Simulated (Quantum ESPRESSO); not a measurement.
# Magnetic state of FeBO3 from several starts

Aim: find out which collinear order of FeBO3 costs least.

Method: PBEsol with U = 4.5 eV on Fe d (ortho-atomic projectors); plane waves with GBRV 1.5 PBEsol potentials, no spin-orbit coupling, in Quantum ESPRESSO 7.5.

Report form: the programs' logs are mostly left out.

**1. Set-up**

Symmetry: R-3c, No. 167, trigonal system. The conventional cell has a = 4.626 Å, b = 4.626 Å, c = 14.493 Å, α = 90.00°, β = 90.00°, γ = 120.00°. Fe has 6 O at 2.03 Å nearest. Nearest to B lie 3 O at 1.38 Å. O has 1 B at 1.38 Å and 2 Fe at 2.03 Å nearest. Farther neighbours and most contacts between anions are not listed.

The cell comes from the Crystallography Open Database.

**2. Run 1, typed as ferro ++**

The signs are those of the starting moments on the seeded atoms, the atoms that are given a moment.

The input, pw.in:

```
&CONTROL
  calculation = 'scf'
  prefix = 'pwscf'
  outdir = './tmp'
  pseudo_dir = './pseudo'
  disk_io = 'nowf'
/
&SYSTEM
  ibrav = 0
  celldm(1) = 8
  nat = 10
  ntyp = 3
  ecutwfc = 40
  ecutrho = 280
  nbnd = 54
  occupations = 'smearing'
  smearing = 'fd'
  degauss = 0.00367493
  nspin = 2
  starting_magnetization(1) = 0.25
  starting_magnetization(2) = 0
  starting_magnetization(3) = 0
/
&ELECTRONS
  conv_thr = 2d-08
  electron_maxstep = 150
  mixing_beta = 0.3
/
ATOMIC_SPECIES
Fe     55.8450 fe_pbesol_v1.5.uspp.F.UPF
B      10.8100 b_pbesol_v1.4.uspp.F.UPF
O      15.9990 o_pbesol_v1.2.uspp.F.UPF
CELL_PARAMETERS alat
   0.5463670657824    0.3154451724974    1.1411583635084
  -0.5463670657824    0.3154451724974    1.1411583635084
   0.0000000000000   -0.6308903450185    1.1411583635084
ATOMIC_POSITIONS crystal
Fe      0.0000000000    0.0000000000    0.0000000000
Fe      0.5000000000    0.5000000000    0.5000000000
B       0.2500000000    0.2500000000    0.2500000000
B       0.7500000000    0.7500000000    0.7500000000
O       0.5481000000    0.9519000000    0.2500000000
O       0.2500000000    0.5481000000    0.9519000000
O       0.9519000000    0.2500000000    0.5481000000
O       0.4519000000    0.0481000000    0.7500000000
O       0.7500000000    0.4519000000    0.0481000000
O       0.0481000000    0.7500000000    0.4519000000
K_POINTS automatic
6 6 6 0 0 0
HUBBARD {ortho-atomic}
U Fe-3d 4.5000
```

The run is started by

```console
$ OMP_NUM_THREADS=1 mpirun -n 4 pw.x -nk 4 -in pw.in > pw.out
```

Wall time 56 s (4 MPI ranks of Intel Xeon Platinum 8488C (Sapphire Rapids), shared host); peak memory 0.76 GiB; 3.7 min of CPU time.

Spin moment in the atom's sphere by atom:

```tsv
atom	spin moment in the atom's sphere (μB)
Fe1	4.07
Fe2	4.07
B3	0.01
B4	0.01
O5	0.13
O6	0.13
O7	0.13
O8	0.13
O9	0.13
O10	0.13
```

Read from the output:

- smearing term TS: 1.49e-8 eV
- magnetization: 10 μB
- absolute magnetization: 10.01 μB
- final state: ferromagnetic

Spin density in the ac plane of the conventional cell at fractional y = 0.333, with atoms of Fe and B and O within 0.2 Å of it.

Values in units of 1e0 e/Å³, 24 rows by 14 columns, each cell a mean:
```
0.0 0.0 0.0 0.0 0.0 0.0 0.0 0.0 0.0 0.0 0.0 0.0 0.0 0.0
0.0 0.0 0.0 0.1 0.3 0.2 0.0 0.0 0.0 0.0 0.0 0.0 0.0 0.0
0.0 0.0 0.0 0.1 0.2 0.1 0.0 0.1 0.3 0.5 0.3 0.1 0.0 0.0
0.0 0.0 0.0 0.0 0.0 0.0 0.1 0.5 3.3 6.9 4.1 0.8 0.1 0.0
0.0 0.0 0.0 0.0 0.0 0.0 0.1 0.4 2.3 4.6 2.7 0.5 0.1 0.0
0.2 0.2 0.0 0.0 0.0 0.0 0.0 0.0 0.1 0.2 0.1 0.0 0.0 0.2
0.2 0.1 0.0 0.0 0.0 0.0 0.0 0.0 0.0 0.0 0.0 0.0 0.0 0.1
0.0 0.0 0.0 0.0 0.0 0.0 0.0 0.0 0.0 0.0 0.0 0.0 0.0 0.0
0.0 0.0 0.0 0.0 0.0 0.0 0.0 0.0 0.0 0.0 0.0 0.0 0.0 0.0
0.0 0.0 0.0 0.0 0.2 0.3 0.1 0.0 0.0 0.0 0.0 0.0 0.0 0.0
0.0 0.0 0.0 0.0 0.1 0.2 0.1 0.0 0.0 0.0 0.0 0.0 0.0 0.0
0.0 0.0 0.0 0.0 0.0 0.0 0.0 0.0 0.0 0.0 0.0 0.0 0.0 0.0
0.0 0.0 0.0 0.0 0.0 0.0 0.0 0.0 0.0 0.0 0.0 0.0 0.0 0.0
0.3 0.2 0.0 0.0 0.0 0.0 0.0 0.0 0.0 0.0 0.0 0.0 0.0 0.1
0.2 0.1 0.0 0.0 0.0 0.0 0.0 0.1 0.3 0.5 0.3 0.1 0.0 0.1
0.0 0.0 0.0 0.0 0.0 0.0 0.1 0.6 3.4 6.9 4.1 0.7 0.1 0.0
0.0 0.0 0.0 0.0 0.0 0.0 0.0 0.4 2.2 4.6 2.7 0.6 0.1 0.0
0.0 0.0 0.0 0.1 0.3 0.2 0.0 0.0 0.1 0.2 0.1 0.0 0.0 0.0
0.0 0.0 0.0 0.1 0.2 0.1 0.0 0.0 0.0 0.0 0.0 0.0 0.0 0.0
0.0 0.0 0.0 0.0 0.0 0.0 0.0 0.0 0.0 0.0 0.0 0.0 0.0 0.0
0.0 0.0 0.0 0.0 0.0 0.0 0.0 0.0 0.0 0.0 0.0 0.0 0.0 0.0
0.2 0.0 0.0 0.0 0.0 0.0 0.0 0.0 0.0 0.0 0.0 0.0 0.1 0.2
0.1 0.0 0.0 0.0 0.0 0.0 0.0 0.0 0.0 0.0 0.0 0.0 0.0 0.2
0.0 0.0 0.0 0.0 0.0 0.0 0.0 0.0 0.0 0.0 0.0 0.0 0.0 0.0
```
Columns run along a (4.6 Å), rows up along c (14.5 Å), edges of the conventional cell, whose origin can differ from the input's. Atoms in or near the plane, at fractional coordinates: Fe at (0.67, 0.83), Fe at (0.67, 0.33), B at (0.67, 0.08), B at (0.67, 0.58), O at (0.96, 0.08), O at (0.00, 0.75), O at (0.04, 0.42), O at (0.37, 0.58), O at (0.33, 0.92), O at (0.30, 0.25).

Valence density in the ac plane of the conventional cell at fractional y = 0.333, with atoms of Fe and B and O within 0.2 Å of it. It is the smooth field of the valence electrons, not physical close to the nuclei.

Ten steps, logarithmic in the rise over the least value, from '0' (0 e/Å³) to '9' (20 e/Å³), each cell a mean:
```
00123310000000
01367642000000
01356642343100
00012224899510
32100013798423
76410001122246
65310000000135
22100000000011
00023332111100
00146764322210
00136654322210
00012211000000
33100000000012
76410000000146
65310001343235
21100014899522
00123324898410
01367642222100
01356631000000
00112110000000
32100001111223
74200012223467
64100012222456
21000000000112
```
Columns run along a (4.6 Å), rows up along c (14.5 Å), edges of the conventional cell, whose origin can differ from the input's. Atoms in or near the plane, at fractional coordinates: Fe at (0.67, 0.83), Fe at (0.67, 0.33), B at (0.67, 0.08), B at (0.67, 0.58), O at (0.96, 0.08), O at (0.00, 0.75), O at (0.04, 0.42), O at (0.37, 0.58), O at (0.33, 0.92), O at (0.30, 0.25).

**3. Run 2 (antiferro +−)**

pw.in: that of step 2 with these lines changed.

```diff
@@ -11,6 +11,6 @@
   nat = 10
-  ntyp = 3
+  ntyp = 4
   ecutwfc = 40
   ecutrho = 280
-  nbnd = 54
+  nbnd = 50
   occupations = 'smearing'
@@ -20,4 +20,5 @@
   starting_magnetization(1) = 0.25
-  starting_magnetization(2) = 0
+  starting_magnetization(2) = -0.25
   starting_magnetization(3) = 0
+  starting_magnetization(4) = 0
 /
@@ -29,3 +30,4 @@
 ATOMIC_SPECIES
-Fe     55.8450 fe_pbesol_v1.5.uspp.F.UPF
+Fe1    55.8450 fe_pbesol_v1.5.uspp.F.UPF
+Fe2    55.8450 fe_pbesol_v1.5.uspp.F.UPF
 B      10.8100 b_pbesol_v1.4.uspp.F.UPF
@@ -37,4 +39,4 @@
 ATOMIC_POSITIONS crystal
-Fe      0.0000000000    0.0000000000    0.0000000000
-Fe      0.5000000000    0.5000000000    0.5000000000
+Fe1     0.0000000000    0.0000000000    0.0000000000
+Fe2     0.5000000000    0.5000000000    0.5000000000
 B       0.2500000000    0.2500000000    0.2500000000
@@ -50,2 +52,3 @@
 HUBBARD {ortho-atomic}
-U Fe-3d 4.5000
+U Fe1-3d 4.5000
+U Fe2-3d 4.5000
```

Elapsed: 61 s, on 4 MPI ranks; peak memory 0.78 GiB; 4 min of CPU time.

Spin moment in the atom's sphere by atom:

```tsv
atom	spin moment in the atom's sphere (μB)
Fe1	4.01
Fe2	-4.01
B3	0.00
B4	0.00
O5	0.00
O6	0.00
O7	0.00
O8	0.00
O9	0.00
O10	0.00
```

Read from the output:

* smearing term TS: 6.77e-11 eV
* magnetization: 0 μB
* absolute magnetization: 8.959 μB
* final state: antiferromagnetic

Spin density in the ac plane of the conventional cell at fractional y = 0.333, with atoms of Fe and B and O within 0.2 Å of it.

Ten even steps from '0' (-6.9 e/Å³) to '9' (6.9 e/Å³), each cell a mean:
```
44554555444454
55544554555544
55445555555555
54444555797555
44445555686555
54455555555555
44555444555455
55444455555555
44444455555555
44444455555555
55555544444444
55554444444444
54455545555544
55444554444544
45544444444444
55555444202444
45555544313444
44455444444444
44455445444555
55544444444444
55555444444444
55555444444445
44444555555554
54444555555555
```
Columns run along a (4.6 Å), rows up along c (14.5 Å), edges of the conventional cell, whose origin can differ from the input's. Atoms in or near the plane, at fractional coordinates: Fe at (0.67, 0.83), Fe at (0.67, 0.33), B at (0.67, 0.08), B at (0.67, 0.58), O at (0.96, 0.08), O at (0.00, 0.75), O at (0.04, 0.42), O at (0.37, 0.58), O at (0.33, 0.92), O at (0.30, 0.25).

Valence density in the ac plane of the conventional cell at fractional y = 0.333, with atoms of Fe and B and O within 0.2 Å of it. It is the smooth field of the valence electrons, not physical close to the nuclei.

Ten steps, logarithmic in the rise over the least value, from '0' (0 e/Å³) to '9' (20 e/Å³), each cell a mean:
```
00123310000000
01367642000000
01356642343100
00012224899510
32100014798423
76410001122246
65310000000135
22100000000011
00023332111100
00146764322210
00136654322210
00012211000000
33100000000012
76410000000146
65310001343235
21100014899522
00123324898410
01367642222100
01356631000000
00112110000000
32100001111223
74200012223467
64100012222456
21000000000112
```
Columns run along a (4.6 Å), rows up along c (14.5 Å), edges of the conventional cell, whose origin can differ from the input's. Atoms in or near the plane, at fractional coordinates: Fe at (0.67, 0.83), Fe at (0.67, 0.33), B at (0.67, 0.08), B at (0.67, 0.58), O at (0.96, 0.08), O at (0.00, 0.75), O at (0.04, 0.42), O at (0.37, 0.58), O at (0.33, 0.92), O at (0.30, 0.25).

**4. Ranking**

An order is kept where moments of 0.15 μB or more survive with the typed signs; meshes match where a doubled cell samples the same k points as the first cell.

Orders:

```tsv
start	final state	typed order kept	energy over the lowest (meV a seeded atom)	largest site moment (μB)	net moment (μB a cell of the first run)	mesh matched	CPU time (s)
ferro ++	ferromagnetic	yes	125.4	4.065	10	yes	224.5
antiferro +-	antiferromagnetic	yes	0	4.014	0	yes	241.1
```

**5. The lowest state again, with its states saved**

pw.in: that of step 3 with these lines changed.

```diff
@@ -5,3 +5,3 @@
   pseudo_dir = './pseudo'
-  disk_io = 'nowf'
+  disk_io = 'low'
 /
@@ -14,3 +14,3 @@
   ecutrho = 280
-  nbnd = 50
+  nbnd = 54
   occupations = 'smearing'
```

It took 62 s on 4 MPI ranks; peak memory 0.81 GiB; 4.1 min of CPU time.

Read from the output:

```
smearing term TS       : 1.37e-11 eV
magnetization          : 0 μB
absolute magnetization : 8.959 μB
final state            : antiferromagnetic
largest moment         : 4.014 μB
```

**6. Projections on atomic orbitals**

projwfc.x projects the saved states on orthogonalised atomic orbitals of the pseudopotential files.

Wall time 3.3 s (4 MPI ranks); peak memory 0.41 GiB.

```tsv
atom	moment in the sphere (μB)	Löwdin moment (μB)	Löwdin charge (e)
Fe1	4.014	4.345	15.177
Fe2	-4.014	-4.345	15.177
B3	0.000	0.000	2.412
B4	0.000	0.000	2.412
O5	0.000	0.000	6.426
O6	0.000	0.000	6.426
O7	0.000	0.000	6.426
O8	0.000	0.000	6.426
O9	0.000	0.000	6.426
O10	0.000	0.000	6.426
```

**7. Occupations of the corrected shells in the lowest state**

Occupations of the Hubbard shells:

```tsv
block	type	shell	spin	electrons	occupation numbers
1	Fe1	3d	up	4.978	0.993 0.993 0.997 0.997 0.997
1	Fe1	3d	down	0.6735	0.059 0.059 0.083 0.237 0.237
2	Fe2	3d	up	0.6735	0.059 0.059 0.083 0.237 0.237
2	Fe2	3d	down	4.978	0.993 0.993 0.997 0.997 0.997
```

**8. What came out**

```yaml
lowest_state_found: antiferromagnetic (from antiferro +-)
largest_site_moment: 4.01 μB
next_state_with_moments: ferromagnetic, 125 meV a seeded atom higher
```

**Reading.** The largest moment reads 4.01 μB in the sphere and 4.35 μB by Löwdin projection; a site moment hangs on how space is shared out. This is the lowest of 2 collinear or spinless starts, no proof of the ground state.

[Logs and program files are shortened in this print: banners, set-up blocks, solver, clock and traceback lines can be left out without a mark of their own.]

[Logs are printed without paths, hosts, clocks, repeated set-up lines and the standing remarks that a program may print on its own settings, such as how far it seeks lower states.]

[Hosts, paths, dates, database ids (printed as entryN), source tags and the programs' standing remarks are cut or masked in the printed files.]

[Where a cell is said to come from a database of computed structures, the database is the Materials Project.]
